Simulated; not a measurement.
# Al2O3 (Corundum): a band-gap study from PBE to G0W0 at the band limit, part 3 of 3

Aim: a best estimate of the quasiparticle gap of Al2O3 (Corundum), with each correction and its cost laid out.

Density functionals, hybrids, G0W0, plane waves, PAW. Known limits of the many-body steps: not at the basis limit.

So far. Step 10 (G0W0, 4×4×4 mesh, 216 empty bands, screening to 108 eV): Against the run with 4×4×4 mesh, 76 empty bands, screening to 54 eV, the gap moves by +0.17 eV.

In doubt: masses and optical values from hybrid runs of this build are listed as unsure (step 12), which bears on the screening that GW takes from such a start.

**11. G0W0, 4×4×4 mesh, 466 empty bands, screening to 180 eV**

Level of this step: G0W0 on PBE, plane waves, PAW.

input.yaml

```yaml
crystal:
  lattice:
    - [2.38025, 1.3742379782, 4.3318666667]
    - [-2.38025, 1.3742379782, 4.3318666667]
    - [0.0, -2.7484759565, 4.3318666667]
  atoms:
    - { symbol: Al, position: [0.35216, 0.35216, 0.35216] }
    - { symbol: Al, position: [0.14784, 0.14784, 0.14784] }
    - { symbol: Al, position: [0.64784, 0.64784, 0.64784] }
    - { symbol: Al, position: [0.85216, 0.85216, 0.85216] }
    - { symbol: O, position: [0.55668, 0.94332, 0.25] }
    - { symbol: O, position: [0.25, 0.55668, 0.94332] }
    - { symbol: O, position: [0.94332, 0.25, 0.55668] }
    - { symbol: O, position: [0.44332, 0.05668, 0.75] }
    - { symbol: O, position: [0.75, 0.44332, 0.05668] }
    - { symbol: O, position: [0.05668, 0.75, 0.44332] }
kpoints:
  mp_grid: { grid: [4, 4, 4] }
hamiltonian:
  xc: pbe
scf:
  occupations: { method: fixed }
gw:
  n_empty_bands: 466
  ecut_chi: 180.0
  qp_bands: [v3, c3]
  qp_kpoints: band_edges
  screening: { model: contour_deformation }
```

Started as:

```
$ dft run input.yaml --threads 3 --pin off --max-ram 92160MiB --backend cuda --events-out ev --progress --plain --runs-dir out --devices 1 --max-vram 13GiB  # rebuilt from the run's record
```

Numbers of over 12 decimals in the logs are rounded to 6 here.

What it wrote:

```text
GPUs: using 1 of 1 available (devices: 1).
[...]
GPU FFT provider: cuFFT
GPU libraries: cuBLAS 13.8.2, cuFFT 12.4.0, cuSOLVER 12.3.4
Crystal: 10 atoms, lattice volume = 85.018 Å³
Basis set: ecut = 420 eV, 1653 PW (Γ)
Bands: 34, of which v1, the nominal top of the filled ones, is band 24 counted from 1 (23 counted from 0)
Symmetry: 12 space group operations
[...]
k-points: 13 of 64
[...]
GPU buffer pool allocated for 46656 grid points (all kernels)
[...]
SCF iter   1: F=—  HF=-5569.548618 eV  |F-HF|=—  |Δ(HF+E_count)|=         —  Δρ=1.69e-3  dr2=1.16e-3  ethr=1.77e-3  ⟨swp⟩=5.3  Hψ=1777  notcnv=0  defer=87
[...]
SCF iter   6: F=-5569.550833 eV  HF=-5569.550833 eV  |F-HF|=1.32e-9  |Δ(HF+E_count)|=   2.51e-9  Δρ=2.09e-6  dr2=2.10e-9  ethr=6.81e-11  ⟨swp⟩=10.0  Hψ=2376  notcnv=0
SCF 1 converged in 6 iterations: F = -5569.550833 eV  dr2 = 2.10e-9
[...]
G₀W₀ screening: q 1/13
[... further progress lines ...]
[...]
SCF converged after 6 iterations
Free energy (F): -5569.550833 eV
[...]
Internal energy: -5569.550833 eV  (E = F + TS)
E sigma→0 (E₀):  -5569.550833 eV
Fermi energy:    7.750965 eV
[...]
--- Band table (eV; the first three rows and the last of 13) ---
  k-point 0: bands = [... 20 lower, 7.2534, 7.7066, 7.7066, 7.7510, 13.9678, 16.9106, 18.5127, 19.2898, ... 6 higher]
  k-point 1: bands = [... 20 lower, 6.9864, 7.3014, 7.5967, 7.6382, 15.2220, 17.8162, 17.9062, 18.5498, ... 6 higher]
  k-point 2: bands = [... 20 lower, 6.8416, 6.8416, 7.4771, 7.4771, 17.2217, 17.2217, 17.4052, 17.4052, ... 6 higher]
  k-point 12: bands = [... 20 lower, 7.3684, 7.3684, 7.3684, 7.3684, 16.4293, 16.4293, 18.8590, 18.8590, ... 6 higher]
[...]
0    22      7.7066   -26.9900     4.1000   -21.3928  0.8059     6.1945     6.2095  root
     0    23      7.7066   -26.9900     4.1000   -21.3928  0.8059     6.1945     6.2095  root
     0    24      7.7510   -26.9138     4.0481   -21.3873  0.8065     6.2581     6.2726  root
     0    25     13.9678   -11.3835    -3.9732   -16.6328  0.8496    15.2510    15.2440  root
     0    26     16.9106    -7.9116    -4.4076   -13.5347  0.8552    18.1336    18.1261  root
     0    27     18.5127   -10.0280    -4.6721   -16.4078  0.8456    20.2371    20.2204  root
     1    22      7.3014   -26.5359     4.2428   -20.7076  0.8034     5.6978     5.7159  root
     1    23      7.5967   -26.8143     4.1565   -21.1261  0.8050     6.0488     6.0650  root
     1    24      7.6382   -26.8054     4.1275   -21.1611  0.8053     6.1057     6.1214  root
     1    25     15.2220   -11.9853    -4.0471   -17.4196  0.8427    16.6183    16.6093  root
     1    26     17.8162    -9.4428    -4.5431   -15.5046  0.8489    19.3474    19.3349  root
     1    27     17.9062    -8.6801    -4.5120   -14.5585  0.8477    19.2829    19.2726  root
     2    22      6.8416   -26.1453     4.3484   -20.1231  0.8018     5.1463     5.1677  root
     2    23      7.4771   -26.6211     4.2189   -20.8352  0.8039     5.8927     5.9102  root
     2    24      7.4771   -26.6211     4.2189   -20.8352  0.8039     5.8927     5.9102  root
     2    25     17.2217   -10.6074    -4.4247   -16.4907  0.8394    18.6921    18.6803  root
     2    26     17.2217   -10.6074    -4.4247   -16.4907  0.8394    18.6921    18.6803  root
     2    27     17.4052    -9.2525    -4.4916   -15.1779  0.8501    18.8500    18.8391  root
     3    22      7.1554   -26.3637     4.3237   -20.4132  0.8020     5.5090     5.5287  root
     3    23      7.4871   -26.6781     4.1225   -21.0193  0.8055     5.9345     5.9508  root
     3    24      7.5835   -26.8318     4.1553   -21.1425  0.8050     6.0333     6.0495  root
     3    25     15.4852   -11.9691    -4.0853   -17.4618  0.8416    16.9021    16.8926  root
     3    26     17.8853    -9.5193    -4.5528   -15.6005  0.8484    19.4263    19.4137  root
     3    27     17.9292    -8.6835    -4.5045   -14.5400  0.8466    19.2914    19.2812  root
[...]
9    26     17.2598   -11.6040    -4.4876   -17.6914  0.8367    18.8739    18.8596  root
     9    27     17.5566    -7.6726    -4.4106   -13.3048  0.8521    18.7862    18.7782  root
    12    22      7.3684   -26.7487     4.1953   -20.9898  0.8045     5.7876     5.8048  root
    12    23      7.3684   -26.7487     4.1953   -20.9898  0.8045     5.7876     5.8048  root
    12    24      7.3684   -26.7487     4.1953   -20.9898  0.8045     5.7876     5.8048  root
    12    25     16.4293   -10.5419    -4.3096   -16.2397  0.8433    17.8275    17.8175  root
    12    26     16.4293   -10.5419    -4.3096   -16.2397  0.8433    17.8275    17.8175  root
    12    27     18.8590    -7.1141    -4.6140   -13.0268  0.8560    20.1672    20.1578  root
```

Wall time 29 s (1 × NVIDIA H100 80GB HBM3 (shared by 6 runs) with 3 threads of AMD EPYC 7R13 (Zen 3), shared host); peak memory 1.7 GiB.

This step gave:

```yaml
bands_summed: 490
rpa_eps_infinity_on_this_mesh_eigenvalues: 3.058, 3.089, 3.089
plane_waves_in_the_screening_matrix: 465
q_points_in_the_mesh: 64
g0w0_gap_on_the_mesh: 8.971 eV
k_of_the_valence_top: 0, 0, 0
k_of_the_conduction_bottom: 0, 0, 0
starting_gap_on_the_mesh: 6.217 eV
z_at_the_valence_top: 0.8065
z_at_the_conduction_bottom: 0.8496
least_direct_g0w0_gap_on_the_computed_points: 8.971 eV
```

Against the run with 4×4×4 mesh, 216 empty bands, screening to 108 eV, the gap moves by +0.21 eV.

Limits: finite bands, cutoff and mesh. v1 is the top filled band, c1 the lowest empty one. Levels before and after the correction, in eV, zero at the valence-band top of each column:

```csv
,conduction bottom,valence top
Kohn-Sham,6.22,0.00
G0W0,8.97,0.00
```

|  | level | occupation | energy (eV) |
| --- | --- | --- | --- |
| Kohn-Sham | Γ v3-v2 | 2 | -0.044 |
| Kohn-Sham | Γ v1 | 2 | 0.000 |
| Kohn-Sham | Γ c1 | 0 | 6.217 |
| Kohn-Sham | Γ c2 | 0 | 9.160 |
| Kohn-Sham | Γ c3 | 0 | 10.762 |
| G0W0 | Γ v3-v2 | 2 | -0.063 |
| G0W0 | Γ v1 | 2 | 0.000 |
| G0W0 | Γ c1 | 0 | 8.971 |
| G0W0 | Γ c2 | 0 | 11.854 |
| G0W0 | Γ c3 | 0 | 13.948 |

The parts of the quasiparticle energy at the two band edges (eV; QP = start + Σx + Σc − Vxc):

```
      run               edge  start      Σx     Σc     Vxc     Z     QP
100 bands        valence top   7.75  -26.91   4.66  -21.39  0.82   6.88
100 bands  conduction bottom  13.97  -11.38  -3.74  -16.63  0.86  15.47
240 bands        valence top   7.75  -26.91   4.35  -21.39  0.81   6.57
240 bands  conduction bottom  13.97  -11.38  -3.88  -16.63  0.85  15.33
490 bands        valence top   7.75  -26.91   4.05  -21.39  0.81   6.27
490 bands  conduction bottom  13.97  -11.38  -3.97  -16.63  0.85  15.24
```

**12. G0W0@HSE06, 4×4×4 mesh, 466 empty bands, screening to 180 eV**

The same correction from a different start measures what one shot leaves open.

This step: G0W0 on HSE06, plane waves, PAW.

Edit input.yaml of step 11 so:

```diff
@@ -19,3 +19,3 @@
 hamiltonian:
-  xc: pbe
+  xc: hse06
 scf:
```

What it wrote:

```text
GPUs: using 1 of 1 available (devices: 1).
[...]
GPU FFT provider: cuFFT
GPU libraries: cuBLAS 13.8.2, cuFFT 12.4.0, cuSOLVER 12.3.4
Crystal: 10 atoms, lattice volume = 85.018 Å³
Basis set: ecut = 420 eV, 1653 PW (Γ)
Bands: 34, of which v1, the nominal top of the filled ones, is band 24 counted from 1 (23 counted from 0)
Symmetry: 12 space group operations
[...]
k-points: 13 of 64
[...]
1    22      5.9524   -26.5686     3.7776   -22.0488  0.8288     5.2074     5.2103  root
     1    23      6.2831   -26.8302     3.7015   -22.4174  0.8303     5.5693     5.5719  root
[...]
12    24      6.0374   -26.7573     3.7302   -22.2943  0.8299     5.3020     5.3047  root
    12    25     17.1011    -9.9867    -4.0593   -15.0859  0.8650    18.1452    18.1410  root
    12    26     17.1011    -9.9867    -4.0593   -15.0859  0.8650    18.1452    18.1410  root
    12    27     19.5536    -6.8958    -4.2916   -12.1355  0.8755    20.5053    20.5016  root
[key lines of the parts left out:]
Free energy (F): -5570.993534 eV
Fermi energy:    6.471765 eV
```

Run time: 58 s. Hardware: 1 × NVIDIA H100 80GB HBM3 (shared by 6 runs) with 3 threads; peak memory 2 GiB.

Numbers from this step:

* bands summed: 490
* RPA ε∞ on this mesh (eigenvalues): 2.694, 2.715, 2.715
* plane waves in the screening matrix: 465
* G0W0 gap on the mesh: 9.774 eV
* k of the valence top: 0, 0, 0
* k of the conduction bottom: 0, 0, 0
* starting gap on the mesh: 8.080 eV
* least direct G0W0 gap on the computed points: 9.774 eV

Against the run with 4×4×4 mesh, 466 empty bands, screening to 180 eV on PBE, the gap moves by +0.80 eV, while the start moved by +1.86 eV.

**13. G0W0@PBE, 4×4×4 mesh, 466 empty bands, screening to 180 eV, plasmon pole**

A plasmon pole stands in for the full frequency dependence of the screening; this run shows what that costs in accuracy.

This step: G0W0 on PBE, plane waves, PAW.

Edit input.yaml of step 12 so:

```diff
@@ -19,3 +19,3 @@
 hamiltonian:
-  xc: hse06
+  xc: pbe
 scf:
@@ -27,2 +27,2 @@
   qp_kpoints: band_edges
-  screening: { model: contour_deformation }
+  screening: { model: godby_needs }
```

What it wrote:

```text
GPUs: using 1 of 1 available (devices: 1).
[...]
GPU FFT provider: cuFFT
GPU libraries: cuBLAS 13.8.2, cuFFT 12.4.0, cuSOLVER 12.3.4
Crystal: 10 atoms, lattice volume = 85.018 Å³
Basis set: ecut = 420 eV, 1653 PW (Γ)
Bands: 34, of which v1, the nominal top of the filled ones, is band 24 counted from 1 (23 counted from 0)
Symmetry: 12 space group operations
[...]
k-points: 13 of 64
[...]
1    23      7.5967   -26.8143     4.2492   -21.1261  0.8108     6.1475     6.1577  root
[...]
12    24      7.3684   -26.7487     4.2863   -20.9898  0.8105     5.8848     5.8957  root
    12    25     16.4293   -10.5419    -4.2620   -16.2397  0.8475    17.8727    17.8651  root
    12    26     16.4293   -10.5419    -4.2620   -16.2397  0.8475    17.8727    17.8651  root
    12    27     18.8590    -7.1141    -4.5683   -13.0268  0.8615    20.2107    20.2035  root
[key lines of the parts left out:]
SCF converged after 6 iterations
Free energy (F): -5569.550833 eV
Fermi energy:    7.750965 eV
```

It took 42 s on 1 × NVIDIA H100 80GB HBM3 (shared by 6 runs) with 3 threads; peak memory 3 GiB; 78 s of CPU time.

Numbers from this step:

- bands summed: 490
- plasmon-pole fit frequency: 27.90 eV
- RPA ε∞ on this mesh (eigenvalues): 3.058, 3.089, 3.089
- plane waves in the screening matrix: 465
- G0W0 gap on the mesh: 8.912 eV
- k of the valence top: 0, 0, 0
- k of the conduction bottom: 0, 0, 0
- starting gap on the mesh: 6.217 eV
- least direct G0W0 gap on the computed points: 8.912 eV

Against the run with 4×4×4 mesh, 466 empty bands, screening to 180 eV, the gap moves by −0.06 eV.

**14. G0W0@PBE, 4×4×4 mesh, 691 empty bands, screening to 234 eV, hard PAW files**

Other atomic data (hard PAW) test the pseudisation: the cutoff goes from 420 to 930 eV and the valence electrons from 48 to 80, which opens shells that were frozen. Bands and screening cutoff change too, so the step is no clean test of the files.

Edit input.yaml of step 13 so:

```diff
@@ -20,2 +20,3 @@
   xc: pbe
+  pseudopotentials: { kind: paw, source: dft }
 scf:
@@ -23,6 +24,6 @@
 gw:
-  n_empty_bands: 466
-  ecut_chi: 180.0
+  n_empty_bands: 691
+  ecut_chi: 234.0
   qp_bands: [v3, c3]
   qp_kpoints: band_edges
-  screening: { model: godby_needs }
+  screening: { model: contour_deformation }
```

What it wrote:

```text
GPUs: using 1 of 1 available (devices: 1).
[...]
GPU FFT provider: cuFFT
GPU libraries: cuBLAS 13.8.2, cuFFT 12.4.0, cuSOLVER 12.3.4
Crystal: 10 atoms, lattice volume = 85.018 Å³
Basis set: ecut = 930 eV, 5487 PW (Γ)
Bands: 50, of which v1, the nominal top of the filled ones, is band 40 counted from 1 (39 counted from 0)
Symmetry: 12 space group operations
[...]
k-points: 13 of 64
[...]
1    39      9.1833   -26.8219     3.9852   -21.1306  0.8049     7.4571     7.4772  root
[...]
12    40      8.9555   -26.7568     4.0258   -20.9974  0.8045     7.2009     7.2221  root
    12    41     18.0185   -10.5057    -4.4743   -16.2076  0.8439    19.2537    19.2461  root
    12    42     18.0185   -10.5057    -4.4743   -16.2076  0.8439    19.2537    19.2461  root
    12    43     20.4408    -7.0507    -4.7945   -12.9885  0.8570    21.5911    21.5840  root
[key lines of the parts left out:]
SCF converged after 8 iterations
Free energy (F): -13143.878472 eV
Fermi energy:    9.338907 eV
```

Run time: 66 s. Hardware: 1 × NVIDIA H100 80GB HBM3 (shared by 6 runs) with 3 threads; peak memory 3.1 GiB.

This step gave:

```
bands summed                                 : 731
RPA ε∞ on this mesh (eigenvalues)            : 3.085, 3.118, 3.118
plane waves in the screening matrix          : 683
G0W0 gap on the mesh                         : 8.999 eV
k of the valence top                         : 0, 0, 0
k of the conduction bottom                   : 0, 0, 0
starting gap on the mesh                     : 6.225 eV
least direct G0W0 gap on the computed points : 8.999 eV
```

Against the run with 4×4×4 mesh, 466 empty bands, screening to 180 eV, the gap moves by +0.03 eV.

**15. G0W0@r2SCAN, 4×4×4 mesh, 466 empty bands, screening to 180 eV**

This step: G0W0 on r2SCAN, plane waves, PAW.

Edit input.yaml of step 14 so:

```diff
@@ -19,4 +19,3 @@
 hamiltonian:
-  xc: pbe
-  pseudopotentials: { kind: paw, source: dft }
+  xc: r2scan
 scf:
@@ -24,4 +23,4 @@
 gw:
-  n_empty_bands: 691
-  ecut_chi: 234.0
+  n_empty_bands: 466
+  ecut_chi: 180.0
   qp_bands: [v3, c3]
```

What it wrote:

```text
GPUs: using 1 of 1 available (devices: 1).
[...]
GPU FFT provider: cuFFT
GPU libraries: cuBLAS 13.8.2, cuFFT 12.4.0, cuSOLVER 12.3.4
Crystal: 10 atoms, lattice volume = 85.018 Å³
Basis set: ecut = 500 eV, 2169 PW (Γ), exchange–correlation on 160×160×160 points (64 copies of the dense FFT grid, shifted against one another)
Bands: 34, of which v1, the nominal top of the filled ones, is band 24 counted from 1 (23 counted from 0)
[...]
1    23      7.1775   -26.8541     3.9421   -21.6339  0.8190     5.8897     5.8993  root
[...]
12    24      6.9425   -26.7850     3.9754   -21.5022  0.8185     5.6249     5.6351  root
    12    25     16.9595   -10.0971    -4.1417   -15.3855  0.8559    18.1120    18.1061  root
    12    26     16.9595   -10.0971    -4.1417   -15.3855  0.8559    18.1120    18.1061  root
    12    27     19.5014    -6.9009    -4.3727   -12.2010  0.8668    20.4330    20.4289  root
[key lines of the parts left out:]
SCF converged after 7 iterations
Free energy (F): -5590.625833 eV
Fermi energy:    7.348932 eV
```

It took 20 s on 1 × NVIDIA H100 80GB HBM3 (shared by 6 runs) with 3 threads; peak memory 1.9 GiB.

This step gave:

- bands summed: 490
- RPA ε∞ on this mesh (eigenvalues): 2.814, 2.842, 2.842
- plane waves in the screening matrix: 465
- G0W0 gap on the mesh: 9.422 eV
- k of the valence top: 0, 0, 0
- k of the conduction bottom: 0, 0, 0
- starting gap on the mesh: 7.114 eV
- least direct G0W0 gap on the computed points: 9.422 eV

Against the run with 4×4×4 mesh, 466 empty bands, screening to 180 eV on HSE06, the gap moves by −0.35 eV, while the start moved by −0.97 eV.

**16. The ladder**

Times are wall times on 1 × NVIDIA H100 80GB HBM3 (shared by 6 runs) with 3 threads of AMD EPYC 7R13 (Zen 3), shared host, good to a factor of about two. G0W0 rows are gaps on the mesh, lowered by the amount that the mesh misses the start's edges, a rough step that assumes the same correction there.

| level | gap (eV) | least direct gap (eV) | time |
| --- | --- | --- | --- |
| PBE | 6.22 | 6.22 | 5.6 s |
| LDA | 6.16 | 6.16 | 4.5 s |
| r2SCAN | 7.11 | 7.11 | 5.3 s |
| HSE06 | 8.08 | 8.08 | 17 s |
| PBE0 | 8.83 | 8.83 | 19 s |
| DDH-PBE0 | 9.46 | 9.46 | 33 s |
| G0W0@PBE (76 empty bands) | 8.59 | - | 9.7 s |
| G0W0@PBE (216 empty bands) | 8.76 | - | 14 s |
| G0W0@PBE (466 empty bands) | 8.97 | - | 29 s |
| G0W0@HSE06 (466 empty bands) | 9.77 | - | 58 s |
| G0W0@PBE (466 empty bands, plasmon pole) | 8.91 | - | 42 s |
| G0W0@PBE (691 empty bands, hard PAW) | 9.00 | - | 66 s |
| G0W0@r2SCAN (466 empty bands) | 9.42 | - | 20 s |

**17. Adding up the best estimate**

```
                                                                   term      eV  running total (eV)
                                             G0W0 on the mesh, top rung   8.971               8.971
to the limit, by a line in one over the bands through the two top rungs  +0.199               9.171
```

Changes that are not added in, each against a run with equal bands and cutoff:

```csv
change,eV
start HSE06,+0.80
plasmon pole in place of full frequency,−0.06
start r2SCAN,+0.45
```

**18. Outcome**

```json
{
  "PBE gap": "6.22 eV, direct",
  "HSE06": "8.08 eV",
  "PBE0": "8.83 eV",
  "DDH-PBE0": "9.46 eV",
  "G0W0, top rung on the mesh": "8.97 eV",
  "best estimate, G0W0@PBE": "9.17 eV",
  "GW settings of the top rung": "4×4×4 mesh, 466 empty bands, screening to 180 eV",
  "known limits": "one-shot GW, static lattice; one k mesh, untested"
}
```

**Reading.** The best estimate for G0W0@PBE is 9.17 eV, direct on the mesh, against 6.22 eV at the start. The pair of rungs below gives a limit −0.28 eV away. On hard PAW files with 731 bands the gap on the mesh is 9.00 eV, against a limit of 9.17 eV on default PAW files; that run is itself short of its own limit, so the pair doesn't isolate the files. Of the changes left open the largest, +0.80 eV, comes from starting at HSE06. Among the functionals DDH-PBE0 comes nearest: +0.29 eV from the estimate. PBE0 is about as near. The RPA ε∞ on the GW mesh averages 3.1 against 3.2 from perturbation theory, which takes a denser mesh of its own and holds the xc response as well. All runs took 5.7 min, 70 % of it in G0W0. Against experiment, by the best estimate: the gap of 9.17 eV lies +0.47 eV from the measured 8.7 eV (optical, quoted 2018). An exciton line or allowed optical edge lies below the quasiparticle gap by the binding energy; a forbidden edge can push the onset above it. The calculation has static nuclei and no excitons; a measured gap holds zero-point and thermal motion, which mostly lowers it. The computed ε∞ of 3.22 and 3.25 stands beside the measured 3.068 (2021), 3 (2019) and 3.042 (2021). Since the estimate itself misses experiment by 0.47 eV, nearness to it is no verdict on a functional.

[Paths, hosts, dates, memory and timing lines, banners, echoed tables and standing remarks are left out of the program output.]

[Logs are printed without paths, hosts, clocks, repeated set-up lines and the standing remarks that a program may print on its own settings, such as how far it seeks lower states.]

[Runs of the session that timed out or met a known fault of the program may be left out.]

[Cells called generated may have been cut or substituted from an entry of the Crystallography Open Database or the Materials Project.]

[Hosts, paths, dates, database ids (printed as entryN), source tags and the programs' standing remarks are cut or masked in the printed files.]
